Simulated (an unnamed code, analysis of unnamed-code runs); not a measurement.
**H_i (antibonding, by C) in MgB2C2 (Pnnm): charge-transition levels and formation energies**

Aim: at which Fermi levels does H_i (antibonding, by C) in MgB2C2 (Pnnm) change its charge? The model is a cell of 60 host atoms with 1 H put in.

Main program and level: unnamed code; place-levels on PBEsol runs: charge-transition levels and formation energies with image-charge correction and potential alignment at the atomic sites; PAW set soft_1.

## Step 1: Set-up

The cell holds 61 atoms: 12 Mg, 24 B, 24 C and 1 H. Its edges and angles: a = 8.528 Å, b = 8.528 Å, c = 8.298 Å, α = 90.0°, β = 90.0°, γ = 65.6°. It derives from MgB2C2 (space group Pnnm). Nearest the centre at fractional (0.369, 0.816, 0.500): H61 at 0.00 Å, C34 at 1.10 Å, B49 at 1.45 Å, B29 at 1.45 Å, C59 at 1.98 Å, C39 at 1.98 Å, B27 at 2.11 Å, Mg22 at 2.27 Å.

Coordinates:

```xyz
61
Lattice="4.6171 7.1705 0.0000 -4.6171 7.1705 0.0000 0.0000 0.0000 8.2978" Properties=species:S:1:pos:R:3 pbc="T T T"
Mg   -2.3086    3.5853    1.3830
Mg    2.3086    3.5853    1.3830
Mg    0.0000    0.0000    0.0000
Mg    0.0000    7.1705    0.0000
B    -0.5350    5.2316    1.3830
B    -0.5350   12.4022    1.3830
B     0.5350    1.9389    1.3830
B     0.5350    9.1095    1.3830
B    -1.7736    8.8169    0.0000
B     2.8435    8.8169    0.0000
B    -2.8435    5.5242    0.0000
B     1.7736    5.5242    0.0000
C    -0.9958    1.5834    1.3830
C    -0.9958    8.7539    1.3830
C     0.9958    5.5872    1.3830
C     0.9958   12.7577    1.3830
C    -1.3127    5.1686    0.0000
C     3.3044    5.1686    0.0000
C    -3.3044    9.1724    0.0000
C     1.3127    9.1724    0.0000
Mg   -2.3086    3.5853    4.1489
Mg    2.3086    3.5853    4.1489
Mg    0.0000    0.0000    2.7659
Mg    0.0000    7.1705    2.7659
B    -0.5350    5.2316    4.1489
B    -0.5350   12.4022    4.1489
B     0.5350    1.9389    4.1489
B     0.5350    9.1095    4.1489
B    -1.7736    8.8169    2.7659
B     2.8435    8.8169    2.7659
B    -2.8435    5.5242    2.7659
B     1.7736    5.5242    2.7659
C    -0.9958    1.5834    4.1489
C    -0.9958    8.7539    4.1489
C     0.9958    5.5872    4.1489
C     0.9958   12.7577    4.1489
C    -1.3127    5.1686    2.7659
C     3.3044    5.1686    2.7659
C    -3.3044    9.1724    2.7659
C     1.3127    9.1724    2.7659
Mg   -2.3086    3.5853    6.9148
Mg    2.3086    3.5853    6.9148
Mg    0.0000    0.0000    5.5318
Mg    0.0000    7.1705    5.5318
B    -0.5350    5.2316    6.9148
B    -0.5350   12.4022    6.9148
B     0.5350    1.9389    6.9148
B     0.5350    9.1095    6.9148
B    -1.7736    8.8169    5.5318
B     2.8435    8.8169    5.5318
B    -2.8435    5.5242    5.5318
B     1.7736    5.5242    5.5318
C    -0.9958    1.5834    6.9148
C    -0.9958    8.7539    6.9148
C     0.9958    5.5872    6.9148
C     0.9958   12.7577    6.9148
C    -1.3127    5.1686    5.5318
C     3.3044    5.1686    5.5318
C    -3.3044    9.1724    5.5318
C     1.3127    9.1724    5.5318
H    -2.0618    8.4991    4.1489
```

Known beforehand: the electronic dielectric constant, (10.49, 6.47, 9.36), and the static one, (15.97, 10.30, 13.23), from a response run on this crystal (DFPT, PBEsol) at that run's own cell.

The cell's shortest repeat is 8.3 Å.

## Step 2: What was run first

Levels follow from differences of total energies between charge states, each relaxed by itself.

Random displacements of about 0.05 Å break the site symmetry at the start, so that the relaxation can reach a distorted minimum if there is one. Forces are taken at the zone centre alone. The cell holds 1 electron fewer than the neutral one, with a uniform background that keeps it neutral on the whole.

The sampling was tested on the host first: at the k-points planned (1x1x1 Gamma-centred) its energy lies -0.011 eV an atom from the dense-mesh value, under the bound of 0.02 eV set for this test; that bounds the host's error, not the defect's.

One state's input; the others differ in charge, spin, start and seed, and in occupations where the table says so.

Contents of qp1.relax_smeared/input.yaml:

```yaml
crystal:
  lattice:
    - [4.61713647, 7.17054466, 0.0]
    - [-4.61713647, 7.17054466, 0.0]
    - [0.0, 0.0, 2.76592291]
  atoms:
    - { symbol: Mg, position: [0.0, 0.5, 0.5] }
    - { symbol: Mg, position: [0.5, 0.0, 0.5] }
    - { symbol: Mg, position: [0.0, 0.0, 0.0] }
    - { symbol: Mg, position: [0.5, 0.5, 0.0] }
    - { symbol: B, position: [0.30686821, 0.42273103, 0.5] }
    - { symbol: B, position: [0.80686821, 0.92273103, 0.5] }
    - { symbol: B, position: [0.19313179, 0.07726897, 0.5] }
    - { symbol: B, position: [0.69313179, 0.57726897, 0.5] }
    - { symbol: B, position: [0.42273103, 0.80686821, 0.0] }
    - { symbol: B, position: [0.92273103, 0.30686821, 0.0] }
    - { symbol: B, position: [0.07726897, 0.69313179, 0.0] }
    - { symbol: B, position: [0.57726897, 0.19313179, 0.0] }
    - { symbol: C, position: [0.002565, 0.21825059, 0.5] }
    - { symbol: C, position: [0.502565, 0.71825059, 0.5] }
    - { symbol: C, position: [0.497435, 0.28174941, 0.5] }
    - { symbol: C, position: [0.997435, 0.78174941, 0.5] }
    - { symbol: C, position: [0.21825059, 0.502565, 0.0] }
    - { symbol: C, position: [0.71825059, 0.002565, 0.0] }
    - { symbol: C, position: [0.28174941, 0.997435, 0.0] }
    - { symbol: C, position: [0.78174941, 0.497435, 0.0] }
  supercell: [1, 1, 3]
  defects:
    - { interstitial: { symbol: H, position: [0.369355, 0.815918, 0.5] } }
total_charge: 1
basis:
  ecutwfc: 420
  xc_grid: 2
hamiltonian:
  xc: pbesol
  pseudopotentials: { kind: paw, paw: { folder: soft_1 }, xc_functional: pbe }
kpoints:
  mp_grid: { grid: [1, 1, 1] }
scf:
  occupations: { method: fermi_dirac, width: 0.01 }
  max_iter: 100
output:
  forces: true
  charged_corrections:
    epsilon: [10.49, 6.47, 9.36]
    static_epsilon: [15.97, 10.3, 13.23]
relax:
  f_tol: 0.01
  max_steps: 80
  random_displacement: { amplitude: 0.05, seed: 5615 }
checkpoint:
  write: "../qp1.relax_smeared.run"
  compress: false
  write_wavefunctions: true
  write_every: 100000
```

The run is started by

```console
$ dft run input.yaml --threads 4 --pin off --max-ram 7536MiB --backend cpu --events-out ev --progress --plain --runs-dir out
```

The run of this state that the levels use, under PBEsol:

Contents of qp1.point/input.yaml:

```yaml
crystal:
  checkpoint: "../qp1.relax_smeared.run"
  host: checkpoint
total_charge: 1
basis:
  ecutwfc: 420
  xc_grid: 2
hamiltonian:
  xc: pbesol
  pseudopotentials: { kind: paw, paw: { folder: soft_1 }, xc_functional: pbe }
kpoints:
  mp_grid: { grid: [1, 1, 1] }
scf:
  occupations: { method: fermi_dirac, width: 0.01 }
  max_iter: 100
output:
  forces: true
  eigenvalues: true
  charged_corrections:
    epsilon: [10.49, 6.47, 9.36]
    static_epsilon: [15.97, 10.3, 13.23]
    defect_position: [0.369355, 0.815918, 0.5]
  eigenstates: { localisation: true }
  populations: true
  band_densities: [{ bands: [v1, v1] }, { bands: [c1, c1] }]
  write_density: true
  write_potential: true
  volumetric_format: npy
checkpoint:
  read: "../qp1.relax_smeared.run"
  write: "../qp1.point.run"
  compress: false
  write_wavefunctions: false
  write_every: 100000
```

Relaxations under PBEsol at the zone centre alone; times on 4 threads of Arm Neoverse V2, shared host:

| charge | moment (μB) | occupations | outcome | steps | largest displacement against the far atoms (Å) | time |
| --- | --- | --- | --- | --- | --- | --- |
| 0 | 1 | fermi-dirac | converged | 11 | 1.14 | 48 s |
| +1 | 0 | fermi-dirac | converged | 12 | 1.19 | 23 s |

Single points under PBEsol at the zone centre alone; times on 4 threads of Arm Neoverse V2, shared host:

| charge | moment (μB) | occupations | outcome | time |
| --- | --- | --- | --- | --- |
| 0 | 1 | fermi-dirac | converged | 8 s |
| +1 | 0 | fermi-dirac | converged | 3.5 s |

Distances (Å) from H61 to the nearest atoms after relaxation with PBEsol:

| charge | moment (μB) | 1. | 2. | 3. | 4. | 5. | 6. |
| --- | --- | --- | --- | --- | --- | --- | --- |
| 0 | 1 | C 1.16 | B 1.97 | B 1.98 | Mg 2.16 | Mg 2.16 | B 2.50 |
| +1 | 0 | C 1.15 | B 1.98 | B 1.98 | Mg 2.12 | Mg 2.12 | B 2.43 |

## Step 3: place-levels, PBEsol

A charged cell interacts with its images and the background, and its potential has another zero than the host's. place-levels removes the first by a point-charge model, screened by the static dielectric constant since the ions have relaxed around the charge, and the second by comparing potentials at atoms far from the defect.

The host is a run of the defect-free crystal in the same cutoffs, grids and k-points, so that basis and sampling errors cancel in part in the differences. Its band edges come from a run of the primitive cell that searches the zone for them. The host is run in a cell of 20 atoms on a matching mesh. Chemical potentials are energies per atom of H (H2 molecule), run with the same functional and cutoff.

Contents of levels.point.yaml:

```yaml
host:
  run: host.point.run
  levels_from: { run: edges.point.run }
states: [q0_M1.point.run, qp1.point.run]
geometry_from:
  q0_M1.point.run: q0_M1.relax_smeared.run
  qp1.point.run: qp1.relax_smeared.run
  host.point.run: host.relax.run
chemical_potentials:
  H:
    energy: -15.609228
    dataset: "<sha256 of the dataset>"
epsilon: [10.49, 6.47, 9.36]
static_epsilon: [15.97, 10.3, 13.23]
vertical:
  - { from: qp1.point.run, to: qp1.point_neutral.run }
```

The run is started by

```console
$ dft place-levels levels.point.yaml -- --threads 4 --pin off --max-ram 7536MiB
```

Numbers of over 12 decimals in the logs are rounded to 6 here.

Output:

```text
[... repeated set-up lines and file paths are left out, and long positions are rounded to six places ...]
(+1/0) 0.952 eV above the valence edge, 0.302 eV under the conduction edge
formation energy of charge +1: +0.573 eV with the Fermi level at the valence edge
formation energy of charge 0: +1.525 eV with the Fermi level at the valence edge
vertical +1 to 0: no energy, since no alignment is typed
  the change from vertical[0].from (qp1.point.run) to vertical[0].to (qp1.point_neutral.run): by its potential at epsilon [10.49, 6.47, 9.36] it stands at 0.741 0.469 0.500, with an rms radius of about 4.4 Å (2.1 2.5 3.0 Å across the planes of the cell's [...]
  edges by pbesol of host.levels_from (edges.point.run), its mesh sampled to repeats of 27.66 Å (the valence edge +0.052 eV and the conduction edge -0.169 eV from those of the host's own run), gap 1.254 eV; the host is sampled to repeats of 8.30 Å
  the defect's cells are sampled to repeats of 8.30 Å, like sampling
  charge +1: -32561.5584 eV with its correction of +0.238 eV, at epsilon [15.97, 10.3, 13.23], aligned at sites: +0.0164 eV, mean over 31 atomic sites at or beyond 4.15 Å from the defect at [0.3694, 0.8159, 0.5000], with -0.006578 for the charge's moments and [...]
  charge 0: +0.000 eV for its dipole among its images, +0.000 omitted
  of states[1] (qp1.point.run): it parts from the run at its places by a charge that spreads by about 3 Å along one vector (1.4 Å or more is wide), by its potential at epsilon [10.49, 6.47, 9.36], taken for that of held ions (one typed too small widens it), [...]
  of states[0] (q0_M1.point.run): its only k-point is the zone centre, where a defect's energies can be off by tenths of an eV or more: see "From the zone centre to a mesh" in the quickstart; [...]
  of vertical[0].from (qp1.point.run): its only k-point is the zone centre, where a defect's energies can be off by tenths of an eV or more: see "From the zone centre to a mesh" in the quickstart; [...]
  of vertical[0].to (qp1.point_neutral.run): its only k-point is the zone centre, where a defect's energies can be off by tenths of an eV or more: see "From the zone centre to a mesh" in the quickstart; [...]
```

The job ended after 0.17 s (4 threads of Arm Neoverse V2, shared host).

Levels between the charges placed, in eV above the valence top:

|  | gap (eV) | (+1/0) |
| --- | --- | --- |
| PBEsol | 1.25 | 0.95 |

Corrections by state:

| charge | moment (μB) | image terms and alignment (eV) | band filling (eV) | ε used | over the lowest of its charge, as the program ranks them, band filling apart (eV) |
| --- | --- | --- | --- | --- | --- |
| +1 | 0.0 | 0.238 | - | principal values (10.30, 13.23, 15.97) | 0.000 |
| 0 | 1.0 | 0.000 | - | - | 0.000 |

The charged structures listed were also run neutral, and place-levels reads from each pair, by the potential or the spins, how wide the charge is by which they differ; that can be the carrier of either run.

| charge | rms radius (Å) | spread where it is widest against the cell (Å) | wide from (Å) | reading |
| --- | --- | --- | --- | --- |
| +1 | 4.4 | 2.97 | 1.44 | wide |

The neutral runs of these pairs need not share the spin of the lowest neutral state, and very wide values only mean spread over the cell.

From the program's caveats on the states, each cut to its opening words:

- charge +1: it parts from the run at its places by a charge that spreads by about 3 Å along one vector (1.4 Å or more is wide), by its potential at epsilon [10.49, 6.47, [...]
- charge +1, 0 (1 μB): its only k-point is the zone centre, where a defect's energies can be off by tenths of an eV or more
- charge +1: its displacements don't fall off away from the defect: farther atoms stand 0.022 Å off the host's places
- charge 0 (1 μB): its displacements don't fall off away from the defect: farther atoms stand 0.063 Å off the host's places

Chemical potentials of the elements' reference phases, run alike. Formation energies (elemental references), with the Fermi level at the valence top and at the conduction bottom (gap 1.25 eV):

| charge | at valence top (eV) | at conduction bottom (eV) | correction included (eV) |
| --- | --- | --- | --- |
| +1 | 0.57 | 1.83 | 0.24 |
| 0 | 1.52 | 1.52 | 0.00 |

```json
{"Fermi level (eV)": "0.00", "lowest formation energy (eV)": "0.57"}
{"Fermi level (eV)": "0.11", "lowest formation energy (eV)": "0.69"}
{"Fermi level (eV)": "0.23", "lowest formation energy (eV)": "0.80"}
{"Fermi level (eV)": "0.34", "lowest formation energy (eV)": "0.91"}
{"Fermi level (eV)": "0.46", "lowest formation energy (eV)": "1.03"}
{"Fermi level (eV)": "0.57", "lowest formation energy (eV)": "1.14"}
{"Fermi level (eV)": "0.68", "lowest formation energy (eV)": "1.26"}
{"Fermi level (eV)": "0.80", "lowest formation energy (eV)": "1.37"}
{"Fermi level (eV)": "0.91", "lowest formation energy (eV)": "1.48"}
{"Fermi level (eV)": "1.03", "lowest formation energy (eV)": "1.52"}
{"Fermi level (eV)": "1.14", "lowest formation energy (eV)": "1.52"}
{"Fermi level (eV)": "1.25", "lowest formation energy (eV)": "1.52"}
```

## Step 4: What a wrong or other choice does

In this try the input is made faulty on purpose, to show what that does.

Another version of the file is tried.

levels.try0.yaml is levels.point.yaml with these lines changed:

```diff
-  H:
-    energy: -15.609228
-    dataset: "<sha256 of the dataset>"
+  H: -15.609228
```

The run is started by

```console
$ dft place-levels levels.try0.yaml -- --threads 4 --pin off --max-ram 7536MiB
```

Output:

```text
Error: YAML parse error: error: line 10 column 3: chemical_potentials.H: expected a mapping of `energy` and `dataset` (the content sha256 that the runs behind the energy print of the element's pseudopotential file), got a number
  --> <input>:10:3
   |
 8 |   host.point.run: host.relax.run
 9 | chemical_potentials:
10 |   H: -15.609228
   |   ^ chemical_potentials.H: expected a mapping of `energy` and `dataset` (the content sha256 that the runs behind the energy print of the element's pseudopotential file), got a number
11 | epsilon: [10.49, 6.47, 9.36]
12 | static_epsilon: [15.97, 10.3, 13.23]
   |
```

Elapsed: 0.01 s, on 4 threads of Arm Neoverse V2, shared host.

The change: chemical potentials as bare numbers.

The command refused this file.

## Step 5: Outcome

| Property | Result |
| --- | --- |
| gap of the host | 1.25 eV (PBEsol) |
| level (plus 1/0) | 0.95 eV above the valence top |
| lowest of the charges placed, just above the valence top (0.02 eV) | +1 |
| lowest of the charges placed, just below the conduction bottom (0.02 eV) | 0 |
| lowest formation energy at mid-gap of the charges run, elemental references | 1.20 eV |

What this shows: Of the charges placed (0 and +1), the lowest changes at 0.95 eV (+1/0) above the valence top, in a gap of 1.25 eV. Charges above +1 and below 0 were not placed, so these runs say nothing of levels that involve them. States placed: +1 at 0 μB; 0 at 1 μB. Other spin states or structures, where not listed, weren't placed. At charge 0 and +1 the atom put in ends up to 1.2 Å from its starting place, so the name tells the start alone and the levels can join different sites. H is taken at its element; compounds, which aren't counted here, bound the chemical potentials and would shift these formation energies. Limits: sampling at the zone centre alone can move energies of charged and open-shell states by tenths of an eV or more in cells of this size; the images are only 8.3 Å apart; PBEsol makes the gap too small and tends to spread out bound carriers.

[Logs are printed without paths, hosts, clocks, repeated set-up lines and the standing remarks that a program may print on its own settings, such as how far it seeks lower states.]

[Hosts, paths, dates, database ids (printed as entryN), source tags and the programs' standing remarks are cut or masked in the printed files.]

[Where a table of states has a column of steps, it counts the stored structures, which are thinned; the runs took as many ionic steps or more.]

[A defect's name tells the site on which it was built; relaxed atoms can leave that site.]

[For some hosts the program warned that the k-mesh of the response run may be too coarse for force constants and the static dielectric constant; such warnings are not shown here.]
